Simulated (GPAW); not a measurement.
# Energy-loss spectra of Ge at finite momentum

Wanted: the plasmon energy of Ge and how it moves with q.

Method: DFT, PBE, plane-wave PAW (GPAW data sets), scalar-relativistic, RPA, finite momentum transfer, in GPAW 26.7.0.

## (1) The structure

Symmetry: Fd-3m, No. 227, cubic system. The conventional cell has a = 5.658 Å, b = 5.658 Å, c = 5.658 Å, α = 90.00°, β = 90.00°, γ = 90.00°. Ge has 4 Ge at 2.45 Å nearest.

Structure file:

```cif
data_structure
_symmetry_space_group_name_H-M 'P 1'
_symmetry_Int_Tables_number 1
_cell_length_a 4.0007
_cell_length_b 4.0007
_cell_length_c 4.0007
_cell_angle_alpha 60.000
_cell_angle_beta 60.000
_cell_angle_gamma 60.000
_cell_volume 45.28
loop_
_atom_site_label
_atom_site_type_symbol
_atom_site_fract_x
_atom_site_fract_y
_atom_site_fract_z
_atom_site_occupancy
Ge1 Ge 0.75000 0.75000 0.75000 1
Ge2 Ge 0.50000 0.50000 0.50000 1
```

## (2) Ground state

The self-consistent density comes first; it also tells whether there is a gap, which decides the occupations and the need for a Drude term.

This step: DFT, PBE, plane-wave PAW (GPAW data sets), scalar-relativistic, ground state (GPAW 26.7.0).

Contents of gs.py:

```python
from ase import Atoms
from ase.dft.bandgap import bandgap
from gpaw import GPAW, PW, FermiDirac

atoms = Atoms(['Ge', 'Ge'],
              cell=[[0.000000000000, 2.828910000000, 2.828910000000],
                    [2.828910000000, 0.000000000000, 2.828910000000],
                    [2.828910000000, 2.828910000000, 0.000000000000]],
              scaled_positions=[[0.750000000000, 0.750000000000, 0.750000000000],
                                [0.500000000000, 0.500000000000, 0.500000000000]],
              pbc=[True, True, True])
atoms.calc = GPAW(mode=PW(500), xc='PBE', kpts={'size': (8, 8, 8), 'gamma': True},
                  occupations=FermiDirac(0.05), maxiter=150, txt='gs.txt')
print('energy (eV)', atoms.get_potential_energy())
print('Fermi level (eV)', atoms.calc.get_fermi_level())
print('valence electrons', atoms.calc.get_number_of_electrons())
print('gap (eV)', bandgap(atoms.calc, output=None)[0])
print('direct gap (eV)', bandgap(atoms.calc, direct=True, output=None)[0])
atoms.calc.write('gs.gpw')
```

On the command line:

```bash
$ OMP_NUM_THREADS=1 python gs.py
```

Numbers of over 12 decimals in the logs are rounded to 6 here.

Log:

```text
__  _  _
 | _ |_)|_||  |
 |__||  | ||/\| - 26.7.0

Versions:
  Python: 3.12.14
  ASE:    3.29.0
  Numpy:  2.5.5
  Scipy:  1.18.1
  Libxc:  7.0.0

Input parameters:
  mode=PW(ecut=500.0),
  kpts=MonkhorstPack(size=(8, 8, 8), gamma=True),
  maxiter=150,
  occupations=Occupations(name='fermi-dirac', width=0.05, fixmagmom=False),
  xc=XC(name='PBE')

Diagonalizing LCAO Hamiltonian
Converting LCAO to pw mode

           Ge

[...]
|          1 |         5.979 |     1.571 |
|          2 |         5.979 |     1.571 |
[...]
|          6 |         8.538 |     0.000 |
|          7 |         8.538 |     0.000 |

Gap: 0.091 eV
Transition (v -> c):
  (s=0, k=0, n=3, [0.00, 0.00, 0.00]) -> (s=0, k=0, n=4, [0.00, 0.00, 0.00])
No difference between direct/indirect transitions

--- standard output ---
energy (eV) -8.993628
Fermi level (eV) 6.044213
valence electrons 8.0
gap (eV) 0.090988
direct gap (eV) 0.090988
[key lines of the parts left out:]
Converged in 8 steps
Free energy:      -8.993963
dipole moment: (3.698818, 3.698818, 3.698818)  # |e|*Ang
```

Elapsed: 5 s, on 1 thread of Arm Neoverse V2, shared host; peak memory 0.13 GiB.

This step gave:

```
energy       : -8.994 eV
Fermi energy : 6.044 eV
electrons    : 8
```

The gap, 0.09 eV, is so small that the occupations stay smeared.

## (3) Bands for the response

The response needs many more empty bands than the density does.

This step: DFT, PBE, plane-wave PAW (GPAW data sets), scalar-relativistic, bands at fixed density (GPAW 26.7.0).

Contents of nscf.py:

```python
from ase.dft.bandgap import bandgap
from gpaw import GPAW, FermiDirac

calc = GPAW('gs.gpw').fixed_density(kpts={'size': (14, 14, 14), 'gamma': True}, nbands=49, convergence={'bands': 43},
                                    occupations=FermiDirac(0.05), txt='nscf.txt')
print('gap (eV)', bandgap(calc, output=None)[0])
print('direct gap (eV)', bandgap(calc, direct=True, output=None)[0])
print('top band over the Fermi level (eV)', min(calc.get_eigenvalues(kpt=k)[42] for k in range(len(calc.get_ibz_k_points()))) - calc.get_fermi_level())
calc.write('full.gpw', mode='all')
```

On the command line:

```bash
$ OMP_NUM_THREADS=1 python nscf.py
```

Log:

```text
Diagonalizing LCAO Hamiltonian
Converting LCAO to pw mode
convergence criteria:
- Maximum integral of absolute [eigenst]ate change: 4e-08 eV^2 / valence electron
maximum number of iterations: 150

SCF iterations
|iter     |      energy | eigst |  dens |
|iter:   1||             | +4.14 |       |
|iter:   2||             | +2.77 |       |
|iter:   3||             | +1.69 |       |
[...]
|iter:  11||             | -6.37 |       |
|iter:  12||             | -7.06 |       |
|iter:  13||             | -7.63c|       |
SCF steps: 13
  __  _  _
 | _ |_)|_||  |
 |__||  | ||/\| - 26.7.0

Versions:
  Python: 3.12.14
  ASE:    3.29.0
  Numpy:  2.5.5
  Scipy:  1.18.1
  Libxc:  7.0.0

Input parameters:
  mode=PW(ecut=500.0),
  convergence={'bands': 43},
  gpts=array([21, 21, 21]),
  kpts=MonkhorstPack(size=(14, 14, 14), gamma=True),
  maxiter=150,
  nbands=49,
  occupations=Occupations(name='fermi-dirac', width=0.05, fixmagmom=False),
  parallel={},
  xc=XC(name='PBE')

--- standard output ---
gap (eV) 0.090988
direct gap (eV) 0.090988
top band over the Fermi level (eV) 40.506123
```

The job ended after 2 min (1 thread; peak memory 0.25 GiB).

## (4) Loss at finite momentum

At finite momentum transfer the loss function −Im 1/ε shows plasmons and single-particle transitions.

This step: DFT, PBE, plane-wave PAW (GPAW data sets), scalar-relativistic, RPA, finite momentum transfer (GPAW 26.7.0).

Contents of eels.py:

```python
import numpy as np
from gpaw.response.df import DielectricFunction

df = DielectricFunction('full.gpw', frequencies={'type': 'nonlinear', 'domega0': 0.03, 'omega2': 8},
                        ecut=60,
                        eta=0.2,
                        nbands=43,
                        txt='df.txt')
for i, q_c in enumerate([[0.0714285714, 0.0000000000, 0.0000000000], [0.1428571429, 0.0000000000, 0.0000000000], [0.2142857143, 0.0000000000, 0.0000000000], [0.2857142857, 0.0000000000, 0.0000000000], [0.3571428571, 0.0000000000, 0.0000000000]]):
    df.get_eels_spectrum(xc='RPA', q_c=np.array(q_c), filename=f'eels_{i}.csv')
```

On the command line:

```bash
$ OMP_NUM_THREADS=1 python eels.py
```

Log:

```text
Using integrator: PointIntegrator
NonLinearFrequencyDescriptor(from 0.000 to 57.539 eV, 483 points)
Nonperiodic BCs:  [False False False]
Using integrator: PointIntegrator
NonLinearFrequencyDescriptor(from 0.000 to 57.539 eV, 483 points)
Nonperiodic BCs:  [False False False]
Using integrator: PointIntegrator

Calculating chi0 body with:
    Ground state adapter containing:
    Number of spins: 1
    Number of kpoints: 2744
    Number of irreducible kpoints: 104
    Number of completely occupied states: 1
    Number of partially occupied states: 6

    Linear response parametrization:
    q_c: [0.0714285714, 0.0, 0.0]
    Number of frequency points: 483
    Planewave cutoff: 60.0
    Number of bands: 43
    Number of planewaves: 58
    Broadening (eta): 0.2

Integrating chi0 body.

Symmetries of q_c:
    Direct symmetries (Uq -> q): 6
    Indirect symmetries (TUq -> q): 0
In total 6 allowed symmetries.

560 groups of equivalent kpoints. 79.591837% reduction.

Integral kind: spectral function
```

The job ended after 2.5 min (1 thread; peak memory 0.24 GiB).

This step gave:

```
centre of weight of the strongest loss peak in the window : 16.80 eV
```

The loss function −Im 1/ε(q,E) has structure finer than the step of the table below, so its rows give means over 2.5 eV, whole bins alone (the curve runs from 0 to 36 eV). Peaks (eV: height): q = 0.14 Å⁻¹ 16.85: 3.49; q = 0.27 Å⁻¹ 17.07: 3.63; q = 0.41 Å⁻¹ 17.94: 3.74; q = 0.55 Å⁻¹ 17.94: 3.56; q = 0.69 Å⁻¹ 18.05: 2.88.

The momentum lies along (-0.58, 0.58, 0.58); sum at mesh points, not converged in k. The loss function −Im 1/ε(q,E) by energy loss; means over each step:

```
energy loss (eV)  q = 0.14 Å⁻¹  q = 0.27 Å⁻¹  q = 0.41 Å⁻¹  q = 0.55 Å⁻¹  q = 0.69 Å⁻¹
             2.5        0.0330        0.0253        0.0199        0.0169        0.0146
             5.0        0.0712        0.0718        0.0689        0.0650        0.0635
             7.5         0.161         0.162         0.149         0.140         0.133
            10.0         0.331         0.312         0.300         0.282         0.259
            12.5         0.779         0.717         0.626         0.529         0.447
            15.0          2.42          2.14          1.75          1.35          1.05
            17.5          3.18          3.27          3.28          3.04          2.45
            20.0          1.18          1.26          1.44          1.75          2.12
            22.5         0.439         0.485         0.568         0.709         0.950
            25.0         0.225         0.242         0.270         0.319         0.382
            27.5         0.106         0.113         0.122         0.127         0.137
            30.0        0.0611        0.0623        0.0630        0.0660        0.0744
            32.5        0.0359        0.0350        0.0353        0.0372        0.0408
```

## (5) Loss with ALDA

ALDA on top of RPA lets exchange and correlation respond too.

This step: DFT, PBE, plane-wave PAW (GPAW data sets), scalar-relativistic, linear-response TDDFT with the ALDA kernel, finite momentum transfer (GPAW 26.7.0).

Changes to eels.py since step 4:

```diff
@@ -9,2 +9,2 @@
 for i, q_c in enumerate([[0.0714285714, 0.0000000000, 0.0000000000], [0.1428571429, 0.0000000000, 0.0000000000], [0.2142857143, 0.0000000000, 0.0000000000], [0.2857142857, 0.0000000000, 0.0000000000], [0.3571428571, 0.0000000000, 0.0000000000]]):
-    df.get_eels_spectrum(xc='RPA', q_c=np.array(q_c), filename=f'eels_{i}.csv')
+    df.get_eels_spectrum(xc='ALDA', q_c=np.array(q_c), filename=f'eels_{i}.csv')
```

On the command line:

```bash
$ OMP_NUM_THREADS=1 python eels.py
```

Log:

```text
Using integrator: PointIntegrator
NonLinearFrequencyDescriptor(from 0.000 to 57.539 eV, 483 points)
Nonperiodic BCs:  [False False False]
Using integrator: PointIntegrator
NonLinearFrequencyDescriptor(from 0.000 to 57.539 eV, 483 points)
Nonperiodic BCs:  [False False False]
Using integrator: PointIntegrator

Calculating chi0 body with:
    Ground state adapter containing:
    Number of spins: 1
    Number of kpoints: 2744
    Number of irreducible kpoints: 104
    Number of completely occupied states: 1
    Number of partially occupied states: 6

    Linear response parametrization:
    q_c: [0.0714285714, 0.0, 0.0]
    Number of frequency points: 483
    Planewave cutoff: 60.0
    Number of bands: 43
    Number of planewaves: 58
    Broadening (eta): 0.2

Integrating chi0 body.

Symmetries of q_c:
    Direct symmetries (Uq -> q): 6
    Indirect symmetries (TUq -> q): 0
In total 6 allowed symmetries.

560 groups of equivalent kpoints. 79.591837% reduction.

Integral kind: spectral function
```

Wall time 2.7 min (1 thread); peak memory 0.5 GiB.

This step gave:

- centre of weight of the strongest loss peak in the window: 16.99 eV

The momentum lies along (-0.58, 0.58, 0.58); sum at mesh points, not converged in k. Table of loss function −Im 1/ε(q,E) by energy loss; read off at these points:

```
energy loss (eV)  q = 0.14 Å⁻¹  q = 0.27 Å⁻¹  q = 0.41 Å⁻¹  q = 0.55 Å⁻¹  q = 0.69 Å⁻¹
             0.0             0             0             0             0             0
             1.0       0.00521       0.00321       0.00285       0.00313       0.00268
             2.0        0.0215        0.0118       0.00857       0.00836       0.00799
             3.0        0.0416        0.0346        0.0318        0.0227        0.0214
             4.0        0.0432        0.0525        0.0443        0.0462        0.0472
             5.0        0.0786        0.0706        0.0680        0.0668        0.0692
             6.0        0.0840        0.0930        0.0885        0.0976         0.101
             7.0         0.130         0.108         0.125         0.130         0.128
             8.0         0.178         0.194         0.186         0.164         0.158
             9.0         0.250         0.233         0.251         0.237         0.209
            10.0         0.295         0.297         0.286         0.304         0.289
            11.0         0.378         0.369         0.362         0.348         0.354
            12.0         0.581         0.537         0.497         0.464         0.409
            13.0         0.834         0.801         0.708         0.603         0.515
            14.0          1.45          1.27          1.07         0.905         0.762
            15.0          2.37          2.08          1.71          1.26          1.04
            16.0          3.18          2.98          2.48          2.00          1.65
            17.0          3.96          4.09          3.83          3.27          2.45
            17.2          4.01          4.10          4.04          3.56          2.61
            17.8          3.72          4.03          4.20          3.85          3.08
            18.0          3.58          3.85          4.10          3.84          3.14
            19.0          1.92          2.00          2.20          2.66          2.89
            20.0         0.977          1.15          1.34          1.70          2.21
            21.0         0.644         0.699         0.850          1.10          1.44
            22.0         0.444         0.499         0.586         0.705         0.995
            23.0         0.333         0.353         0.403         0.491         0.644
            24.0         0.242         0.263         0.294         0.346         0.418
            25.0         0.174         0.184         0.200         0.230         0.265
            26.0         0.116         0.124         0.134         0.158         0.177
            27.0        0.0893        0.0950         0.100         0.105         0.115
            28.0        0.0698        0.0739        0.0757        0.0845        0.0956
            29.0        0.0554        0.0569        0.0603        0.0645        0.0761
            30.0        0.0437        0.0457        0.0472        0.0517        0.0591
            31.0        0.0362        0.0361        0.0367        0.0401        0.0458
            32.0        0.0282        0.0278        0.0292        0.0310        0.0360
            33.0        0.0231        0.0244        0.0246        0.0259        0.0293
            34.0        0.0206        0.0202        0.0203        0.0223        0.0256
            35.0        0.0201        0.0202        0.0207        0.0209        0.0235
            36.0        0.0192        0.0187        0.0191        0.0205        0.0218
```

The centre of weight of the strongest loss peak goes from 16.8 to 17.0 eV, at about the same cost with the bands' step included (this step alone took 2.7 min, against 2.5 min).

## (6) Outcome

```yaml
centre_of_weight_of_the_strongest_loss_peak_in_the_window: 16.8 eV
centre_of_weight_of_the_strongest_loss_peak_in_the_window: 17.0 eV
```

The centre of weight of the loss peak moves in “loss with ALDA” (+1 %). At q = 0.14 Å⁻¹ the loss function has distinct maxima near 16.8 eV. Loss at finite momentum: the centre of weight of the main loss peak, taken over the points above half height, moves from 16.8 eV at q = 0.14 Å⁻¹ to 18.5 eV at 0.69 Å⁻¹. Loss with ALDA: the centre of weight of the main loss peak, taken over the points above half height, moves from 17.0 eV at q = 0.14 Å⁻¹ to 18.4 eV at 0.69 Å⁻¹. Heights and fine structure depend on the k-mesh and the broadening typed. The window ends at 36 eV, and stronger loss can lie above it. 

[Machine, clock and banner lines and Python warnings are left out of the logs.]

[Logs are printed without paths, hosts, clocks, repeated set-up lines and the standing remarks that a program may print on its own settings, such as how far it seeks lower states.]

[Hosts, paths, dates, database ids (printed as entryN), source tags and the programs' standing remarks are cut or masked in the printed files.]
